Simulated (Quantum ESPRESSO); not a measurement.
# Cu3N: valence-band photoemission, part 11 of 20

What would valence photoemission of Cu3N look like, and what sets its shape?

Quantum ESPRESSO 7.5; DFT, PBEsol, plane waves, ultrasoft GBRV pseudopotentials, scalar-relativistic (the session's first sound run).

So far. Step 6 (With a Hubbard U: self-consistent run): The run ends at a pressure of 1.62 GPa. Step 10 (With LDA: self-consistent run): The run ends at a pressure of -7.97 GPa.

The database entry behind the starting cell differs from later determinations by our own check (0.1 to 0.3 % short, probably kX units), so it need not match the best structure at ambient conditions.

**12. Projected DOS and spectra**

Level of this step: DFT, LDA, plane waves, ultrasoft GBRV pseudopotentials, scalar-relativistic (Quantum ESPRESSO).

projwfc.x splits the states by atom and shell, which the spectra need, since each shell has its own cross section.

Contents of projwfc.in:

```
&projwfc
  prefix = 'pes'
  outdir = './tmp'
  filpdos = 'pes'
  ngauss = 0
  degauss = 0.00735
  DeltaE = 0.05
  Emin = -19.5
  Emax = 22.5
/
```

On the command line:

```console
$ OMP_NUM_THREADS=1 mpirun -n 4 projwfc.x -nk 4 -in projwfc.in > projwfc.out
```

The program printed:

```text
[banner, memory and clock lines left out]
Program PROJWFC v.7.5 starts

          URL

     ./tmp/pes.save/

     IMPORTANT: XC functional enforced from input :
     Exchange-correlation= PZ
                           (   1   1   0   0   0   0   0)
     Any further DFT definition will be discarded
     Please, verify this is what you really want

     G-vector sticks info

     Check: negative core charge=   -0.000001

     Gaussian broadening (read from input): ngauss,degauss=   0    0.007350

     Calling projwave ....

  Problem Sizes
  natomwfc =           43
  nbnd     =           44
  nkstot   =          252
  npwx     =         1622
  nkb      =           62

     Atomic states used for projection
     (read from pseudopotential files):

     state #   1: atom   1 (Cu ), wfc  1 (l=0 m= 1)
     state #   2: atom   1 (Cu ), wfc  2 (l=1 m= 1)
     state #   3: atom   1 (Cu ), wfc  2 (l=1 m= 2)
     state #   4: atom   1 (Cu ), wfc  2 (l=1 m= 3)
     state #   5: atom   1 (Cu ), wfc  3 (l=2 m= 1)
     state #   6: atom   1 (Cu ), wfc  3 (l=2 m= 2)
     state #   7: atom   1 (Cu ), wfc  3 (l=2 m= 3)
     state #   8: atom   1 (Cu ), wfc  3 (l=2 m= 4)
     state #   9: atom   1 (Cu ), wfc  3 (l=2 m= 5)
     state #  10: atom   1 (Cu ), wfc  4 (l=0 m= 1)
     state #  11: atom   1 (Cu ), wfc  5 (l=1 m= 1)
     state #  12: atom   1 (Cu ), wfc  5 (l=1 m= 2)
     state #  13: atom   1 (Cu ), wfc  5 (l=1 m= 3)
     state #  14: atom   2 (Cu1), wfc  1 (l=0 m= 1)
     state #  15: atom   2 (Cu1), wfc  2 (l=1 m= 1)
     state #  16: atom   2 (Cu1), wfc  2 (l=1 m= 2)
     state #  17: atom   2 (Cu1), wfc  2 (l=1 m= 3)
     state #  18: atom   2 (Cu1), wfc  3 (l=2 m= 1)
     state #  19: atom   2 (Cu1), wfc  3 (l=2 m= 2)
     state #  20: atom   2 (Cu1), wfc  3 (l=2 m= 3)
     state #  21: atom   2 (Cu1), wfc  3 (l=2 m= 4)
     state #  22: atom   2 (Cu1), wfc  3 (l=2 m= 5)
     state #  23: atom   2 (Cu1), wfc  4 (l=0 m= 1)
     state #  24: atom   2 (Cu1), wfc  5 (l=1 m= 1)
     state #  25: atom   2 (Cu1), wfc  5 (l=1 m= 2)
     state #  26: atom   2 (Cu1), wfc  5 (l=1 m= 3)
     state #  27: atom   3 (Cu ), wfc  1 (l=0 m= 1)
     state #  28: atom   3 (Cu ), wfc  2 (l=1 m= 1)
     state #  29: atom   3 (Cu ), wfc  2 (l=1 m= 2)
     state #  30: atom   3 (Cu ), wfc  2 (l=1 m= 3)
     state #  31: atom   3 (Cu ), wfc  3 (l=2 m= 1)
     state #  32: atom   3 (Cu ), wfc  3 (l=2 m= 2)
     state #  33: atom   3 (Cu ), wfc  3 (l=2 m= 3)
     state #  34: atom   3 (Cu ), wfc  3 (l=2 m= 4)
     state #  35: atom   3 (Cu ), wfc  3 (l=2 m= 5)
     state #  36: atom   3 (Cu ), wfc  4 (l=0 m= 1)
     state #  37: atom   3 (Cu ), wfc  5 (l=1 m= 1)
     state #  38: atom   3 (Cu ), wfc  5 (l=1 m= 2)
     state #  39: atom   3 (Cu ), wfc  5 (l=1 m= 3)
     state #  40: atom   4 (N  ), wfc  1 (l=0 m= 1)
     state #  41: atom   4 (N  ), wfc  2 (l=1 m= 1)
     state #  42: atom   4 (N  ), wfc  2 (l=1 m= 2)
     state #  43: atom   4 (N  ), wfc  2 (l=1 m= 3)

 k =   0.0000000000  0.0000000000  0.0000000000
==== e(   1) =  -101.31582 eV ====
     psi = 0.344*[#   1]+0.344*[#  27]+0.304*[#  14]+0.002*[#  23]+0.002*[#  40]
          +0.002*[#  10]+0.002*[#  36]
    |psi|^2 = 1.000
==== e(   2) =  -101.30880 eV ====
     psi = 0.499*[#   1]+0.499*[#  27]
    |psi|^2 = 1.000
==== e(   3) =  -101.30851 eV ====
     psi = 0.692*[#  14]+0.153*[#   1]+0.153*[#  27]
    |psi|^2 = 1.000
==== e(   4) =   -59.35224 eV ====
     psi = 0.494*[#   2]+0.494*[#  29]+0.002*[#  41]+0.002*[#  42]+0.001*[#   3]
          +0.001*[#  15]+0.001*[#  16]+0.001*[#  28]
    |psi|^2 = 1.000
==== e(   5) =   -59.35224 eV ====
     psi = 0.494*[#   2]+0.494*[#  29]+0.002*[#  41]+0.002*[#  42]+0.001*[#   3]
          +0.001*[#  15]+0.001*[#  16]+0.001*[#  28]
    |psi|^2 = 1.000
==== e(   6) =   -59.35182 eV ====
     psi = 0.988*[#  17]+0.004*[#  43]+0.003*[#   4]+0.003*[#  30]
    |psi|^2 = 1.000
==== e(   7) =   -59.07323 eV ====
     psi = 0.496*[#   4]+0.496*[#  30]+0.006*[#  17]+0.002*[#  26]
    |psi|^2 = 1.000
==== e(   8) =   -59.07304 eV ====
     psi = 0.276*[#   3]+0.276*[#  28]+0.220*[#  15]+0.220*[#  16]+0.003*[#   2]
          +0.003*[#  29]+0.001*[#  11]+0.001*[#  38]
    |psi|^2 = 1.000
==== e(   9) =   -59.07304 eV ====
     psi = 0.276*[#   3]+0.276*[#  28]+0.220*[#  15]+0.220*[#  16]+0.003*[#   2]
          +0.003*[#  29]+0.001*[#  11]+0.001*[#  38]
    |psi|^2 = 1.000
==== e(  10) =   -59.06956 eV ====
     psi = 0.500*[#   4]+0.500*[#  30]
    |psi|^2 = 1.000
==== e(  11) =   -59.06935 eV ====
     psi = 0.278*[#  15]+0.278*[#  16]+0.222*[#   3]+0.222*[#  28]
    |psi|^2 = 1.000
==== e(  12) =   -59.06935 eV ====
     psi = 0.278*[#  15]+0.278*[#  16]+0.222*[#   3]+0.222*[#  28]
    |psi|^2 = 1.000
==== e(  13) =    -6.31105 eV ====
     psi = 0.660*[#  40]+0.080*[#  10]+0.080*[#  23]+0.080*[#  36]+0.031*[#   5]
          +0.023*[#  21]+0.023*[#  34]+0.008*[#  18]+0.008*[#  31]+0.002*[#   1]
          +0.002*[#  14]+0.002*[#  27]
    |psi|^2 = 0.999
==== e(  14) =     5.10041 eV ====
     psi = 0.185*[#  10]+0.185*[#  23]+0.185*[#  36]+0.125*[#   5]+0.094*[#  21]
          +0.094*[#  34]+0.048*[#  40]+0.031*[#  18]+0.031*[#  31]
    |psi|^2 = 0.979
==== e(  15) =     5.55112 eV ====
     psi = 0.350*[#  41]+0.350*[#  42]+0.098*[#  11]+0.098*[#  38]+0.024*[#  12]
          +0.024*[#  24]+0.024*[#  25]+0.024*[#  37]+0.002*[#   2]+0.002*[#  29]

    |psi|^2 = 0.999
==== e(  16) =     5.55112 eV ====
     psi = 0.350*[#  41]+0.350*[#  42]+0.098*[#  11]+0.098*[#  38]+0.024*[#  12]
          +0.024*[#  24]+0.024*[#  25]+0.024*[#  37]+0.002*[#   2]+0.002*[#  29]

    |psi|^2 = 0.999
[...]
psi = 0.701*[#  43]+0.196*[#  26]+0.049*[#  13]+0.049*[#  39]+0.004*[#  17]

[...]
psi = 0.446*[#   6]+0.446*[#  32]+0.073*[#  19]
[...]
psi = 0.223*[#   7]+0.223*[#  20]+0.223*[#  22]+0.223*[#  35]+0.037*[#   9]
          +0.037*[#  33]
[...]
psi = 0.223*[#   7]+0.223*[#  20]+0.223*[#  22]+0.223*[#  35]+0.037*[#   9]
          +0.037*[#  33]
[...]
psi = 0.427*[#   8]+0.373*[#  31]+0.062*[#  34]+0.050*[#  23]+0.024*[#  21]
          +0.013*[#  10]+0.013*[#  36]+0.008*[#   5]+0.008*[#  18]
[...]
psi = 0.427*[#  18]+0.142*[#   8]+0.142*[#  21]+0.104*[#  34]+0.062*[#  31]
          +0.038*[#  10]+0.038*[#  36]+0.024*[#   5]
[...]
psi = 0.471*[#   5]+0.301*[#  34]+0.178*[#  31]+0.025*[#  18]+0.008*[#   8]
          +0.008*[#  21]
[...]
psi = 0.471*[#  21]+0.178*[#  34]+0.157*[#   5]+0.157*[#  18]+0.025*[#   8]
          +0.004*[#  31]
[...]
+0.001*[#  12]+0.001*[#  24]+0.001*[#  25]+0.001*[#  37]
[...]
psi = 0.563*[#  14]+0.218*[#   1]+0.218*[#  27]
[...]
psi = 0.497*[#   2]+0.497*[#  29]
[...]
psi = 0.500*[#   4]+0.500*[#  30]
[...]
+0.006*[#  31]+0.003*[#  14]+0.002*[#   1]+0.002*[#  27]
[...]
+0.003*[#   1]+0.003*[#  27]+0.002*[#  18]+0.002*[#  23]
[...]
+0.001*[#   2]+0.001*[#  29]
[...]
+0.022*[#  39]+0.003*[#  17]+0.003*[#  20]+0.003*[#  22]
[...]
+0.006*[#  35]+0.005*[#  43]
[...]
+0.006*[#  34]+0.003*[#  21]
[...]
k =   0.0000000000  0.0000000000  0.4000000000
[...]
psi = 0.548*[#  14]+0.225*[#   1]+0.225*[#  27]
[...]
psi = 0.499*[#   2]+0.499*[#  29]
[...]
psi = 0.499*[#   4]+0.499*[#  30]+0.002*[#  17]
[...]
psi = 0.499*[#   4]+0.499*[#  30]+0.002*[#  17]
[...]
+0.002*[#  40]+0.001*[#  21]
[...]
+0.019*[#  39]+0.003*[#  17]
[...]
psi = 0.763*[#  19]+0.113*[#   6]+0.113*[#  32]
[...]
k =   0.0000000000  0.0000000000 -0.5000000000
[...]
psi = 0.544*[#  14]+0.227*[#   1]+0.227*[#  27]
[...]
psi = 0.499*[#   2]+0.499*[#  29]
[...]
psi = 0.500*[#   3]+0.500*[#  28]
[...]
psi = 0.500*[#   4]+0.500*[#  30]
[...]
psi = 0.494*[#   9]+0.494*[#  33]
[...]
psi = 0.746*[#  19]+0.122*[#   6]+0.122*[#  32]
[...]
k =   0.0000000000  0.1000000000  0.1000000000
[...]
psi = 0.474*[#   1]+0.474*[#  27]+0.048*[#  14]
[...]
psi = 0.647*[#  14]+0.175*[#   1]+0.175*[#  27]
[...]
k =   0.0000000000  0.1000000000  0.2000000000
[...]
psi = 0.444*[#   1]+0.444*[#  27]+0.105*[#  14]
[...]
psi = 0.580*[#  14]+0.209*[#   1]+0.209*[#  27]
[...]
k =   0.0000000000  0.1000000000  0.3000000000
[...]
psi = 0.556*[#  14]+0.220*[#   1]+0.220*[#  27]
[...]
+0.003*[#  23]+0.002*[#  18]+0.001*[#   8]
[...]
+0.003*[#  36]+0.001*[#   9]+0.001*[#  33]
[...]
k =   0.0000000000  0.1000000000  0.4000000000
[...]
psi = 0.548*[#  14]+0.225*[#   1]+0.225*[#  27]
[...]
+0.003*[#  40]+0.003*[#   5]+0.002*[#  17]
[...]
+0.071*[#  34]+0.069*[#  
[... cut ...]
[...]
+0.001*[#  20]+0.001*[#  22]
[...]
+0.003*[#  35]+0.002*[#  21]
[...]
k =  -0.5000000000  0.2000000000 -0.5000000000
[...]
psi = 0.499*[#   2]+0.499*[#  29]
[...]
psi = 0.253*[#   4]+0.253*[#  30]+0.246*[#  15]+0.246*[#  16]
[...]
psi = 0.253*[#   4]+0.253*[#  30]+0.246*[#  15]+0.246*[#  16]
[...]
psi = 0.253*[#  15]+0.253*[#  16]+0.246*[#   4]+0.246*[#  30]
[...]
psi = 0.253*[#  15]+0.253*[#  16]+0.246*[#   4]+0.246*[#  30]
[...]
psi = 0.499*[#   3]+0.499*[#  28]
[...]
+0.004*[#  36]+0.002*[#  34]
[...]
+0.004*[#  36]+0.002*[#  34]
[...]
psi = 0.497*[#   9]+0.497*[#  33]
[...]
+0.001*[#   9]+0.001*[#  33]
[...]
+0.028*[#  11]+0.028*[#  38]+0.014*[#  18]
[...]
+0.003*[#  20]+0.003*[#  22]+0.002*[#   1]+0.002*[#  27]
[...]
psi = 0.004*[#   9]+0.004*[#  33]
[...]
psi = 0.464*[#  11]+0.464*[#  38]+0.006*[#  18]+0.002*[#  21]
[...]
k =   0.3000000000  0.4000000000  0.3000000000
[...]
psi = 0.495*[#   1]+0.495*[#  27]+0.002*[#  41]+0.002*[#  42]
[...]
+0.001*[#  38]+0.001*[#  40]
[...]
psi = 0.498*[#   2]+0.498*[#  29]
[...]
psi = 0.647*[#  17]+0.175*[#   2]+0.175*[#  29]
[...]
psi = 0.254*[#  15]+0.254*[#  16]+0.245*[#   4]+0.245*[#  30]
[...]
+0.003*[#  16]
[...]
+0.003*[#  16]
[...]
psi = 0.263*[#  15]+0.263*[#  16]+0.236*[#   4]+0.236*[#  30]
[...]
+0.007*[#  28]
[...]
+0.002*[#  42]+0.001*[#   2]+0.001*[#  29]+0.001*[#  18]
[...]
+0.001*[#  40]
[...]
+0.002*[#  24]+0.002*[#  25]+0.002*[#   1]+0.002*[#  27]
[...]
+0.001*[#  43]
[...]
+0.008*[#  10]+0.008*[#  36]+0.001*[#   8]+0.001*[#  26]
[...]
+0.002*[#  13]+0.002*[#  39]+0.002*[#  43]
[...]
+0.005*[#  39]+0.003*[#  43]+0.001*[#   5]
[...]
+0.001*[#  25]+0.001*[#  41]+0.001*[#  42]
[...]
+0.002*[#  33]
[...]
+0.002*[#  12]+0.002*[#  37]+0.001*[#  41]+0.001*[#  42]
[...]
+0.001*[#  11]+0.001*[#  38]
[...]
+0.001*[#   5]+0.002*[#  23]+0.001*[#  20]+0.001*[#  22]
    |psi|^2 = 0.993
==== e(  25) =     7.81470 eV ====
     psi = 0.275*[#  18]+0.149*[#   9]+0.149*[#  33]+0.092*[#  21]+0.066*[#   7]
[...]
+0.004*[#   6]+0.004*[#  32]+0.002*[#  10]+0.002*[#  36]
    |psi|^2 = 0.994
==== e(  26) =     8.13214 eV ====
     psi = 0.652*[#  19]+0.065*[#   9]+0.065*[#  33]+0.032*[#   6]+0.032*[#  32]
[...]
+0.001*[#  40]
    |psi|^2 = 0.992
==== e(  27) =     8.21080 eV ====
     psi = 0.329*[#   9]+0.329*[#  33]+0.079*[#  18]+0.077*[#   7]+0.077*[#  35]
[...]
+0.001*[#  24]+0.001*[#  25]
    |psi|^2 = 0.994
==== e(  28) =     8.43740 eV ====
     psi = 0.115*[#   7]+0.115*[#  35]+0.105*[#   9]+0.105*[#  33]+0.084*[#  20]
[...]
+0.005*[#  31]+0.004*[#  40]+0.001*[#   5]
    |psi|^2 = 0.992
==== e(  29) =     8.52166 eV ====
     psi = 0.209*[#   8]+0.158*[#  31]+0.115*[#   6]+0.115*[#  32]+0.092*[#  20]
[...]
+0.021*[#  21]
    |psi|^2 = 0.997
==== e(  30) =     9.51811 eV ====
     psi = 0.147*[#  20]+0.147*[#  22]+0.075*[#   7]+0.075*[#  35]+0.066*[#  34]
[...]
+0.030*[#  36]+0.019*[#  13]+0.019*[#  39]+0.016*[#  18]+0.009*[#   6]
          +0.009*[#  32]+0.009*[#  26]+0.006*[#  31]+0.003*[#   9]+0.003*[#  33]
          +0.002*[#  19]+0.002*[#  24]+0.002*[#  25]+0.001*[#  40]
    |psi|^2 = 0.997
==== e(  31) =    10.00119 eV ====
     psi = 0.113*[#   6]+0.113*[#  32]+0.102*[#   5]+0.099*[#  20]+0.099*[#  22]
          +0.086*[#  41]+0.086*[#  42]+0.069*[#  34]+0.046*[#  10]+0.046*[#  36]
          +0.034*[#  31]+0.012*[#  24]+0.012*[#  25]+0.011*[#  18]+0.010*[#  11]
          +0.010*[#  38]+0.008*[#   7]+0.008*[#  35]+0.006*[#  13]+0.006*[#  39]
          +0.005*[#  12]+0.005*[#  37]+0.004*[#  21]+0.002*[#   9]+0.002*[#  33]

    |psi|^2 = 0.997
==== e(  32) =    12.72745 eV ====
     psi = 0.173*[#  43]+0.132*[#  24]+0.132*[#  25]+0.120*[#  13]+0.120*[#  39]
          +0.091*[#  21]+0.033*[#   7]+0.033*[#  35]+0.030*[#  18]+0.017*[#  41]
          +0.017*[#  42]+0.015*[#  23]+0.012*[#   9]+0.012*[#  33]+0.011*[#   5]
          +0.011*[#  34]+0.005*[#  20]+0.005*[#  22]+0.003*[
```

It took 3.4 s on 4 MPI ranks of Intel Xeon Platinum 8488C (Sapphire Rapids), shared host; 14 s of CPU time.

This step gave:

* gap from the DOS mesh: 0.171 eV
* share of occupied states in no projected shell: 0.0086 of the occupied states in the window

This run's widths, added to any smearing of the DOS itself: Gaussian 0.15 eV, Lorentzian 0.1 eV plus 0.03 an eV of depth. Table of intensity by binding energy, zero at the valence-band maximum; values in % of the maximum within 13 eV:

| binding energy (eV) | 21.2 eV | 60 eV | 250 eV | 1486.7 eV | 8047.8 eV |
| --- | --- | --- | --- | --- | --- |
| -1 | 0.723 | 0.532 | 0.501 | 0.510 | 0.615 |
| 0 | 4.34 | 2.52 | 2.23 | 2.32 | 4.08 |
| 1 | 39.7 | 24.1 | 21.6 | 22.1 | 31.1 |
| 2 | 67.0 | 66.2 | 66.1 | 66.2 | 60.0 |
| 3 | 77.7 | 77.7 | 77.8 | 78.4 | 79.8 |
| 4 | 15.3 | 13.9 | 13.7 | 14.5 | 26.1 |
| 5 | 10.6 | 3.70 | 2.60 | 2.80 | 6.72 |
| 6 | 41.7 | 10.2 | 5.16 | 5.32 | 10.6 |
| 7 | 43.9 | 10.3 | 4.86 | 5.40 | 19.3 |
| 8 | 18.4 | 4.51 | 2.26 | 2.52 | 9.43 |
| 9 | 1.89 | 0.559 | 0.339 | 0.373 | 1.05 |
| 10 | 0.793 | 0.279 | 0.188 | 0.212 | 0.547 |
| 11 | 0.457 | 0.189 | 0.134 | 0.160 | 0.436 |
| 12 | - | 0.152 | 0.110 | 0.145 | 0.459 |
| 13 | - | 0.149 | 0.105 | 0.164 | 0.635 |
| 14 | - | 0.203 | 0.135 | 0.265 | 1.23 |
| 15 | - | 0.611 | 0.376 | 0.918 | 4.81 |
| 16 | - | 4.08 | 2.48 | 6.36 | 34.9 |
| 17 | - | 0.833 | 0.521 | 1.28 | 7.22 |
| 18 | - | 0.192 | 0.124 | 0.276 | 1.44 |

Maxima picked by a test of local sharpness, so broad peaks and shoulders can be missing; peaks within 0.45 eV of a curve's cut are left out. Valence peaks, by row:

| photon energy (eV) | binding energy (eV) | height (% of the maximum within 13 eV) | main shell | its share (%) |
| --- | --- | --- | --- | --- |
| 21.2 | 7.56 | 56.49 | N 2p | 90.07 |
| 21.2 | 7.11 | 47.35 | N 2p | 89.95 |
| 21.2 | 6.36 | 43.63 | N 2p | 89.64 |
| 21.2 | 5.86 | 43.16 | N 2p | 88.7 |
| 21.2 | 3.26 | 91.57 | Cu 3d | 94.83 |
| 21.2 | 2.31 | 100 | Cu 3d | 96.63 |
| 21.2 | 1.21 | 46.63 | Cu 3d | 55.12 |
| 60 | 16.11 | 4.169 | N 2s | 83.92 |
| 60 | 7.56 | 13.27 | N 2p | 58.11 |
| 60 | 6.36 | 10.36 | N 2p | 57.22 |
| 60 | 5.86 | 10.55 | N 2p | 54.99 |
| 60 | 3.26 | 90.12 | Cu 3d | 99.18 |
| 60 | 2.31 | 100 | Cu 3d | 99.47 |
| 60 | 1.21 | 29.68 | Cu 3d | 89.13 |
| 250 | 7.61 | 6.315 | Cu 3d | 86.73 |
| 250 | 5.86 | 5.304 | Cu 3d | 88.77 |
| 250 | 3.26 | 90 | Cu 3d | 99.74 |
| 250 | 2.31 | 100 | Cu 3d | 99.9 |
| 250 | 1.21 | 26.96 | Cu 3d | 98.55 |
| 1487 | 16.11 | 6.498 | N 2s | 81.53 |
| 1487 | 7.61 | 7.117 | Cu 3d | 76.65 |
| 1487 | 3.26 | 91.13 | Cu 3d | 98.12 |
| 1487 | 2.31 | 100 | Cu 3d | 99.5 |
| 1487 | 1.21 | 27.52 | Cu 3d | 96.16 |
| 8048 | 16.11 | 35.98 | N 2s | 74.63 |
| 8048 | 7.61 | 28.37 | Cu 4s | 79.68 |
| 8048 | 6.41 | 14.78 | Cu 4s | 64.45 |
| 8048 | 3.26 | 100 | Cu 3d | 74.54 |
| 8048 | 2.31 | 88.96 | Cu 3d | 93.25 |
| 8048 | 1.16 | 37.23 | Cu 3d | 58.71 |

Spectra as before, but with a recipe of its own (widths, and in some runs the light), which changes peak heights and what is resolved: Gaussian 0.15 eV, Lorentzian 0.1 eV plus 0.03 times the binding energy, unpolarised light, analyser at 90°, Fermi edge at 77 K; some photon energies differ too.

Side by side:

| quantity | this run | base run | difference |
| --- | --- | --- | --- |
| gap from the DOS mesh (eV) | 0.171 | 0.108 | 0.0630 |

One result that differs is the gap from the DOS mesh, 0.171 eV against 0.108 eV.

(Part 11 of 20 ends here.)

[Logs are printed without paths, hosts, clocks, repeated set-up lines and the standing remarks that a program may print on its own settings, such as how far it seeks lower states.]

[Hosts, paths, dates, database ids (printed as entryN), source tags and the programs' standing remarks are cut or masked in the printed files.]

[Maps of the electrostatic potential energy from the unnamed code leave out the sawtooth potential of an applied field or a dipole correction, so their vacuum need not be flat; work functions include it.]

[Peak lists hold at most the 14 tallest peaks of each spectrum; further lines can be left out.]
